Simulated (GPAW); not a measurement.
# Cost against accuracy in the optics of GeSe2, part 2 of 2

Settings are changed, step by step, from a base run on GeSe2.

GPAW 26.7.0; DFT, PBE, plane-wave PAW (GPAW data sets), scalar-relativistic, RPA, optical limit.

So far, electronic dielectric constant ε∞, mean over x, y and z (by symmetry where fewer were run): step 4 (dielectric function, RPA) 8.46.

### Step 7. Scissors of 1.5 eV

A scissors shift moves all empty bands up rigidly, as a cheap stand-in for the quasiparticle correction.

File df.py:

```python
from gpaw.response.df import DielectricFunction

df = DielectricFunction('full.gpw', frequencies={'type': 'nonlinear', 'domega0': 0.03, 'omega2': 8},
                        ecut=50,
                        eta=0.15,
                        nbands=65,
                        eshift=1.5,
                        txt='df.txt')
for direction in ['x']:
    df.get_dielectric_function(xc='RPA', direction=direction, filename=f'df_{direction}.csv')
```

Run with:

```console
$ OMP_NUM_THREADS=1 python df.py
```

Log:

```text
Using integrator: PointIntegrator
NonLinearFrequencyDescriptor(from 0.000 to 38.575 eV, 430 points)
Nonperiodic BCs:  [False False False]
Using integrator: PointIntegrator
NonLinearFrequencyDescriptor(from 0.000 to 38.575 eV, 430 points)
Nonperiodic BCs:  [False False False]

Calculating chi0 body with:
    Ground state adapter containing:
    Number of spins: 1
    Number of kpoints: 512
    Number of irreducible kpoints: 78
    Number of completely occupied states: 16
    Number of partially occupied states: 16

    Linear response parametrization:
    q_c: [0.0, 0.0, 0.0]
[...]
Calculating chi0 optical extensions with:
    Ground state adapter containing:
    Number of spins: 1
    Number of kpoints: 512
    Number of irreducible kpoints: 78
    Number of completely occupied states: 16
    Number of partially occupied states: 16

    Linear response parametrization:
    Number of frequency points: 430
    Planewave cutoff: 50.0
    Number of bands: 65
    Number of planewaves: 129
    Broadening (eta): 0.15
Integrating chi0 head and wings.

Symmetries of q_c:
    Direct symmetries (Uq -> q): 4
    Indirect symmetries (TUq -> q): 4
In total 8 allowed symmetries.

78 groups of equivalent kpoints. 84.765625% reduction.

Integral kind: spectral function wings
```

Elapsed: 1.9 min, on 1 thread of Arm Neoverse V2, shared host; peak memory 0.62 GiB.

Read-outs, printed or worked out from the files:

| Property | Result |
| --- | --- |
| electronic dielectric constant ε∞ along x | 6.360 |
| main peak of Im epsilon, first axis | 6.381 eV |

The runs together. Table of Im ε by photon energy; read off at these points:

```csv
photon energy (eV),base run,scissors of 1.5 eV
0.00,0,0
0.50,0.0920,0.0258
1.00,0.241,0.0556
1.50,0.756,0.0957
2.00,3.96,0.160
2.50,6.86,0.292
3.00,5.68,0.799
3.50,4.94,4.01
4.00,5.66,6.92
4.07,5.99,7.04
4.50,8.06,5.74
4.89,8.64,5.29
5.00,8.45,5.00
5.50,7.58,5.71
6.00,6.68,8.12
6.39,6.23,8.73
6.50,5.96,8.54
7.00,5.11,7.68
7.50,4.72,6.79
8.00,4.39,6.08
8.50,4.31,5.22
9.00,3.99,4.85
9.50,3.53,4.50
10.00,3.01,4.43
10.50,2.42,4.11
11.00,2.20,3.64
11.50,1.84,3.13
12.00,1.53,2.51
12.50,1.35,2.29
13.00,1.24,1.92
13.50,1.02,1.60
14.00,0.930,1.41
14.50,0.797,1.30
```

ε∞ along x goes from 8.15 to 6.36 and the main peak goes from 4.88 to 6.38 eV, at about the same cost with the bands' step included (this step alone took 1.9 min, against 1.8 min). The two runs hold different numbers of directions, so their times don't compare closely.

### Step 8. Fewer bands

How many empty bands does the window need?

df.py, as its differences from that of step 7:

```diff
@@ -5,4 +5,3 @@
                         eta=0.15,
-                        nbands=65,
-                        eshift=1.5,
+                        nbands=32,
                         txt='df.txt')
```

Run with:

```console
$ OMP_NUM_THREADS=1 python df.py
```

Log:

```text
Using integrator: PointIntegrator
NonLinearFrequencyDescriptor(from 0.000 to 26.267 eV, 372 points)
Nonperiodic BCs:  [False False False]
Using integrator: PointIntegrator
NonLinearFrequencyDescriptor(from 0.000 to 26.267 eV, 372 points)
Nonperiodic BCs:  [False False False]

Calculating chi0 body with:
    Ground state adapter containing:
    Number of spins: 1
    Number of kpoints: 512
    Number of irreducible kpoints: 78
    Number of completely occupied states: 16
    Number of partially occupied states: 16

    Linear response parametrization:
    q_c: [0.0, 0.0, 0.0]
[...]
Calculating chi0 optical extensions with:
    Ground state adapter containing:
    Number of spins: 1
    Number of kpoints: 512
    Number of irreducible kpoints: 78
    Number of completely occupied states: 16
    Number of partially occupied states: 16

    Linear response parametrization:
    Number of frequency points: 372
    Planewave cutoff: 50.0
    Number of bands: 32
    Number of planewaves: 129
    Broadening (eta): 0.15
Integrating chi0 head and wings.

Symmetries of q_c:
    Direct symmetries (Uq -> q): 4
    Indirect symmetries (TUq -> q): 4
In total 8 allowed symmetries.

78 groups of equivalent kpoints. 84.765625% reduction.

Integral kind: spectral function wings
```

Wall time 47 s (1 thread); peak memory 0.55 GiB.

This step gave:

```
electronic dielectric constant ε∞ along x : 7.947
main peak of Im epsilon, first axis       : 4.888 eV
```

The runs together. Table of Im ε by photon energy; read off at these points:

```csv
photon energy (eV),base run,fewer bands
0.00,0,0
0.50,0.0920,0.0900
1.00,0.241,0.236
1.50,0.756,0.740
2.00,3.96,3.88
2.50,6.86,6.73
2.59,6.95,6.83
3.00,5.68,5.58
3.50,4.94,4.83
4.00,5.66,5.43
4.50,8.06,7.75
4.89,8.64,8.39
5.00,8.45,8.22
5.50,7.58,7.35
6.00,6.68,6.57
6.50,5.96,5.86
7.00,5.11,4.94
7.50,4.72,4.58
8.00,4.39,-
8.50,4.31,-
9.00,3.99,-
9.50,3.53,-
10.00,3.01,-
10.50,2.42,-
11.00,2.20,-
11.50,1.84,-
12.00,1.53,-
12.50,1.35,-
13.00,1.24,-
13.50,1.02,-
14.00,0.930,-
14.50,0.797,-
```

ε∞ along x goes from 8.15 to 7.95 and the main peak hardly moves (4.881 to 4.888 eV), at about the same cost with the bands' step included (this step alone took 47 s, against 1.8 min). The two runs hold different numbers of directions, so their times don't compare closely.

### Step 9. Runs side by side

Missteps, static runs and runs along another axis are left out of this table.

Times include the step that made the bands; memory is that of the last step alone.

Times are for 1 thread of Arm Neoverse V2, shared host. The runs compared:

```csv
no.,run,electronic dielectric constant ε∞ along x,"main peak of Im epsilon, first axis (eV)",time,memory (GiB)
1,"dielectric function, RPA",8.146,4.881,18 min,0.62
2,"long-range kernel, α = 0.2 with scissors of 1 eV",7.434,5.610,18 min,0.62
3,scissors of 1.5 eV,6.360,6.381,18 min,0.62
4,fewer bands,7.947,4.888,16 min,0.55
```

### Step 10. Outcome

* electronic dielectric constant ε∞, mean over x, y and z (by symmetry where fewer were run) (RPA): 8.46
* main peak of Im epsilon, first axis: 4.88 eV

What this shows: ε∞, missteps apart, moves most in “scissors of 1.5 eV, E ∥ x” (-22 %), “long-range kernel, α = 0.2 with scissors of 1 eV, E ∥ x” (-9 %) and “fewer bands, E ∥ x” (-2 %). On the mesh the gap is 1.08 eV and the least direct gap 1.45 eV, so on this mesh the band edges lie at different points. Across the runs of step 9 the electronic dielectric constant ε∞ along x runs from 6.36 (scissors of 1.5 eV) to 8.15 (dielectric function, RPA). In the base spectrum excitons and phonon-assisted transitions are missing; PBE gaps are as a rule too small, which pulls the onset down and ε∞ up. Long-range and bootstrap kernels model the attraction of electron and hole only roughly. The sum runs over mesh points, so small or evenly spaced maxima can still be ripples of the mesh. Besides steps told in other documents, this task had 1 run with a known fault of program or setting; those not told in a step above aren't shown.

[Machine, clock and banner lines and Python warnings are left out of the logs.]

[Logs are printed without paths, hosts, clocks, repeated set-up lines and the standing remarks that a program may print on its own settings, such as how far it seeks lower states.]

[Hosts, paths, dates, database ids (printed as entryN), source tags and the programs' standing remarks are cut or masked in the printed files.]
